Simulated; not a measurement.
# V_B (0) in a 54-atom cell of BP (F-43m), part 2 of 2

How does the lattice of BP (F-43m) respond to V_B at charge 0, and which states lie at the filling edge? The model is a cell of 54 host atoms with 1 B taken out.

Plane-wave PAW DFT, r2SCAN; relaxation and single points of a defect supercell.

So far: Set-up; Relaxing the atoms, r2SCAN.

### 3. Single point on the relaxed structure

Level of this step: plane-wave PAW DFT, r2SCAN; single point of a neutral defect supercell on the structure relaxed with r2SCAN; PAW set soft_1.

This run also reports how far each state near the gap is spread, and the spin density at the nuclei.

Contents of q0_M1.point/input.yaml:

```yaml
crystal:
  checkpoint: "../q0_M1.relax.run"
  host: checkpoint
basis:
  ecutwfc: 500
  xc_grid: 2
hamiltonian:
  xc: r2scan
  pseudopotentials: { kind: paw, paw: { folder: soft_1 } }
kpoints:
  mp_grid: { grid: [2, 2, 2], shift: [0.5, 0.5, 0.5] }
magnetization:
  spin_polarized: true
  initial_magnetization: 1
  spin_locking: { lock_magnetization: hard }
scf:
  occupations: { method: fixed }
  max_iter: 80
output:
  forces: true
  eigenvalues: true
  charged_corrections:
    epsilon: 9.31
    static_epsilon: 9.42
    defect_position: [0.666667, 0.333333, 0.666667]
  eigenstates: { localisation: true }
  populations: true
  efg: {}
checkpoint:
  read: "../q0_M1.relax.run"
  write: "../q0_M1.point.run"
  compress: false
  write_wavefunctions: false
  write_every: 100000
```

Command:

```
$ dft run input.yaml --threads 4 --pin off --max-ram 7536MiB --backend cpu --events-out ev --progress --plain --runs-dir out
```

Numbers of over 12 decimals in the logs are rounded to 6 here.

What it wrote:

```text
[...]
crystal.checkpoint: the structure is that of <dir>, a `relax` run, at its step 5: its result, under r2scan at a charge of 0 e; 53 atoms read, 0 with a starting moment; crystal.structure_sha256 for this input is
[...]
Crystal: 53 atoms, lattice volume = 630.129 Å³
Basis set: ecut = 500 eV, 16049 PW (Γ), exchange–correlation on 144×144×144 points (8 copies of the dense FFT grid, shifted against one another)
Bands: 160, of which v1, the nominal top of the filled ones, is band 107 counted from 1 (106 counted from 0)
Symmetry: 1 space group operations
[...]
k-points: 4 of 8 (time reversal used)
[...]
Stability of the state it starts from, as read at its close in the collinear treatment: not read, because the mixer in use, unlike msr1, does not test its closes by its own steps (another_mixer); its run was given moments
Starting moments: Σ|m| = 1 μB on 53 of 53 sites; this step starts from the density that it was given
[...]
SCF iter   1: F=—  HF=-24589.874205 eV  |F-HF|=—  |Δ(HF+E_count)|=         —  Δρ=2.04e-7 (↑2.03e-7 ↓2.04e-7)  dr2=9.74e-10  dr2_τ=4.85e-12  dr2_m=4.59e-12  M=1.000 μB ∫|m|=1.121 μB  β_m=1.20  ethr=1.45e-12  ⟨swp⟩=3.5  Hψ=3002  notcnv=0
[...]
SCF iter   2: F=-24589.874205 eV  HF=-24589.874205 eV  |F-HF|=2.55e-10  |Δ(HF+E_count)|=  2.26e-10  Δρ=1.55e-7 (↑1.55e-7 ↓1.55e-7)  dr2=5.96e-10  dr2_τ=2.60e-12  dr2_m=1.69e-13  M=1.000 μB ∫|m|=1.121 μB  ethr=1.00e-12  ⟨swp⟩=1.6  Hψ=1317  notcnv=0
SCF 1 converged in 2 iterations: F = -24589.874205 eV  dr2 = 5.96e-10
[...]
this state was not tested for a lower state beside it, because the mixer in use, unlike msr1, does not test its closes by its own steps (another_mixer; see scf.mixing.algorithm and scf.lower_state_search)
SCF converged after 2 iterations
Magnetization: 1.0000 μB (107.0000 up, 106.0000 down)
Absolute magnetization: 1.1233 μB (∫|ρ↑−ρ↓|, with the PAW one-centre terms)
[...]
Per-site moments (μB) at R_I (Å): [(-8.289481943181823e-6, 0.809640), (0.00516547, 0.807909), (-0.000477239, 0.809711), [... 50 left out ...]
Free energy (F): -24589.874205 eV
[...]
Internal energy: -24589.874205 eV  (E = F + TS)
E sigma→0 (E₀):  -24589.874205 eV
Fermi energy:    9.649788 (↑ 9.649788, ↓ 9.536778) eV
[...]
--- Forces (eV/Å), atoms counted from 1 ---
  atom   1  B      0.00029390    -0.00057463    -0.00047110
  atom   2  P      0.00197409     0.00040269    -0.00231382
  [... 2 atoms left out ...]
  atom   5  B     -0.00039650     0.00032991     0.00007695
  [... 3 atoms left out ...]
  atom   9  B      0.00034645     0.00030859     0.00039370
  [... 12 atoms left out ...]
  atom  22  P      0.00040517     0.00342734    -0.00091606
  [... 1 atom left out ...]
  atom  24  P      0.00354363     0.00016771    -0.00626279
  atom  25  B     -0.00308493     0.00133201     0.00271417
  [... 2 atoms left out ...]
  atom  28  P     -0.00133876     0.00327824    -0.00075098
  [... 6 atoms left out ...]
  atom  35  B      0.00089489    -0.00109333     0.00056134
  [... 1 atom left out ...]
  atom  37  B     -0.00221944    -0.00159066     0.00214184
  [... 2 atoms left out ...]
  atom  40  P     -0.00047734    -0.00048687     0.00239441
  [... 9 atoms left out ...]
  atom  50  B      0.00114572    -0.00185812     0.00159852
  [... 3 atoms left out ...]
  max |Σ_I F_I| component: 1.29e-3 eV/Å
--- PAW observables at the nuclei: V_zz in 10²¹ V/m², potentials from the cell's mean, atoms counted from 1 ---
  [... 8 lines on atoms farther from the defect left out ...]
  atom   5  B  V_zz =    +0.399126   η = 0.1073   by run symmetry: allowed
            electrostatic potential = -325.482022 V   contact ρ = 485.180435 e/Å³   contact ρ_s (e/Å³): all electrons +0.006742, valence +0.009441
  [... 6 lines on atoms farther from the defect left out ...]
  atom   9  B  V_zz =    +0.406443   η = 0.0954   by run symmetry: allowed
[...]
atom  22  P  V_zz =    -1.258285   η = 0.0585   by run symmetry: allowed
[...]
atom  24  P  V_zz =    +2.379221   η = 0.3135   by run symmetry: allowed
[...]
atom  25  B  V_zz =    +0.380104   η = 0.0797   by run symmetry: allowed
[...]
atom  28  P  V_zz =    +2.279146   η = 0.3206   by run symmetry: allowed
[...]
atom  35  B  V_zz =    +0.371270   η = 0.0920   by run symmetry: allowed
[...]
atom  37  B  V_zz =    +0.276366   η = 0.3027   by run symmetry: allowed
[...]
atom  40  P  V_zz =    +3.784825   η = 0.2134   by run symmetry: allowed
[...]
atom  50  B  V_zz =    +0.275788   η = 0.2987   by run symmetry: allowed
[...]
--- Band table (eV; the first three rows and the last of 8) ---
[...]
[... further k-points left out ...]
--- Löwdin populations: 53 sites ---
  site symbol       q [e]    m [muB]
     0      B      3.6347     0.0001
     1      P      4.2918     0.0110
  [... 2 atoms left out ...]
     4      B      3.6197     0.0057
  [... 3 atoms left out ...]
     8      B      3.6191     0.0050
  [... 12 atoms left out ...]
    21      P      4.5728     0.4043
  [... 1 atom left out ...]
    23      P      4.5202     0.1659
    24      B      3.6177    -0.0049
  [... 2 atoms left out ...]
    27      P      4.5209     0.1750
  [... 6 atoms left out ...]
    34      B      3.6184    -0.0048
  [... 1 atom left out ...]
    36      B      3.6245     0.0078
  [... 2 atoms left out ...]
    39      P      4.4931    -0.0045
  [... 9 atoms left out ...]
    49      B      3.6245     0.0072
  [... 3 atoms left out ...]
  spilling = 0.008399 (of n_electrons = 213.000000)
```

Elapsed: 53 s, on 4 threads of Arm Neoverse V1, shared host; peak memory 2.9 GiB; 3.4 min of CPU time.

States next to the filling edge at the first k-point, on the run's own zero (eigenstates.tsv). The participation number counts the atoms that a state is spread over, of 53; bands count from 0.

| spin | band | energy (eV) | occupation | participation | largest share on | share |
| --- | --- | --- | --- | --- | --- | --- |
| down | 100 | 7.744 | 1.00 | 44.7 | P46 | 0.04 |
| down | 101 | 7.745 | 1.00 | 44.4 | P30 | 0.03 |
| down | 102 | 7.817 | 1.00 | 44.8 | P47 | 0.04 |
| down | 103 | 8.470 | 1.00 | 42.0 | P40 | 0.05 |
| down | 104 | 8.485 | 1.00 | 42.8 | P28 | 0.04 |
| down | 105 | 9.537 | 1.00 | 6.0 | P22 | 0.38 |
| down | 106 | 9.852 | 0.00 | 10.5 | P40 | 0.25 |
| down | 107 | 9.946 | 0.00 | 8.7 | P28 | 0.23 |
| down | 108 | 10.977 | 0.00 | 51.2 | P44 | 0.03 |
| down | 109 | 10.979 | 0.00 | 51.4 | P12 | 0.03 |
| down | 110 | 11.009 | 0.00 | 50.7 | P14 | 0.03 |
| up | 101 | 7.727 | 1.00 | 44.7 | P30 | 0.04 |
| up | 102 | 7.766 | 1.00 | 42.1 | P22 | 0.04 |
| up | 103 | 8.428 | 1.00 | 40.3 | P28 | 0.05 |
| up | 104 | 8.447 | 1.00 | 41.0 | P40 | 0.06 |
| up | 105 | 8.958 | 1.00 | 7.2 | P22 | 0.34 |
| up | 106 | 9.650 | 1.00 | 9.8 | P28 | 0.22 |
| up | 107 | 9.763 | 0.00 | 9.1 | P40 | 0.29 |
| up | 108 | 10.957 | 0.00 | 51.6 | P12 | 0.03 |
| up | 109 | 10.962 | 0.00 | 51.5 | P53 | 0.03 |
| up | 110 | 10.982 | 0.00 | 51.1 | P8 | 0.03 |
| up | 111 | 11.254 | 0.00 | 48.2 | P26 | 0.03 |

Valence electrons by atom (Löwdin), nearest atoms first, with the excess over far atoms of the same element, which can also hold differences between inequivalent host sites (the log counts sites from 0):

| atom | distance from the centre (Å) | electrons | excess |
| --- | --- | --- | --- |
| P24 | 1.99 | 4.520 | 0.230 |
| P28 | 1.99 | 4.521 | 0.230 |
| P22 | 1.99 | 4.573 | 0.282 |
| P40 | 2.00 | 4.493 | 0.203 |
| B25 | 3.19 | 3.618 | -0.017 |
| B5 | 3.19 | 3.620 | -0.015 |
| B9 | 3.19 | 3.619 | -0.016 |
| B35 | 3.19 | 3.618 | -0.016 |

The largest moments in the atoms' spheres: P22 0.13, P28 0.06, P24 0.06, P34 0.02, P20 0.02, B52 0.01 μB.

Contact couplings A = (2/3) μ0 ge μB gN μN ρs / (2S h), for each element's most abundant magnetic isotope:

| atom | isotope | distance from the centre (Å) | contact spin density (e/Å³) | A (MHz) |
| --- | --- | --- | --- | --- |
| P22 | 31P | 1.99 | 1.95 | 523.0 |
| P28 | 31P | 1.99 | 0.919 | 246.7 |
| P24 | 31P | 1.99 | 0.874 | 234.6 |
| P34 | 31P | 4.94 | 0.181 | 48.6 |
| P20 | 31P | 4.94 | 0.178 | 47.9 |
| P4 | 31P | 4.94 | 0.118 | 31.7 |
| P32 | 31P | 4.94 | 0.0699 | 18.8 |
| P6 | 31P | 3.76 | 0.0450 | 12.1 |
| P10 | 31P | 3.76 | 0.0449 | 12.0 |
| P16 | 31P | 4.94 | 0.0382 | 10.3 |

From the caveats of place-levels on the r2SCAN run of this state at a 2×2×2 shifted mesh, each cut to its opening words:

- charge 0 (1 μB): its alignment with the host at atomic sites is doubtful: the mean over the far sites moves by -0.0578 eV from their farther parts to their nearer, more than [...]
- charge 0 (1 μB): filled levels lie above empty ones at the fixed electron count
- charge 0 (1 μB): flagged: stability check not made

### 4. Results

```json
{
 "charge": "0",
 "total moment": "1.00 μB, locked in the input",
 "energy gained in the first finished relaxation of this state as set up": "1.41 eV, from the randomly displaced start",
 "largest displacement from the ideal sites": "0.04 Å",
 "atoms nearest to the centre": "P 1.99, P 1.99, P 1.99, P 2.00, B 3.19, B 3.19, B 3.19, B 3.19, B 3.20, B 3.20, B 3.20, B 3.20, B 3.20, B 3.20 Å",
 "states at the filling edge": "highest filled above lowest empty"
}
```

**Reading.** At charge 0 the cell relaxes by 1.41 eV from its start (a figure that depends in part on that start) in its first finished relaxation; after the last one (r2SCAN) atoms stand up to 0.04 Å from the ideal sites. place-levels (r2SCAN) holds charge 0 at 1 μB (lowest) and 3 μB (0.34 eV over the lowest), and puts (+1/0) at 0.25 eV and (0/−1) at 0.71 eV above the valence top, with a gap of 1.41 eV. The energy fell by 1.406 eV from the randomly displaced start; against the sites as typed, P40 ends farthest off, by 0.04 Å, once the mean shift is taken out. Under r2SCAN at a 2×2×2 shifted mesh, the highest filled level lies above the lowest empty one, over k-points or spin channels, which fixed occupations don't describe. Keep in mind: r2SCAN makes the gap too small and tends to spread out bound carriers.

[Logs are printed without paths, hosts, clocks, repeated set-up lines and the standing remarks that a program may print on its own settings, such as how far it seeks lower states.]

[Hosts, paths, dates, database ids (printed as entryN), source tags and the programs' standing remarks are cut or masked in the printed files.]

[A defect's name tells the site on which it was built; relaxed atoms can leave that site.]

[For some hosts the program warned that the k-mesh of the response run may be too coarse for force constants and the static dielectric constant; such warnings are not shown here.]
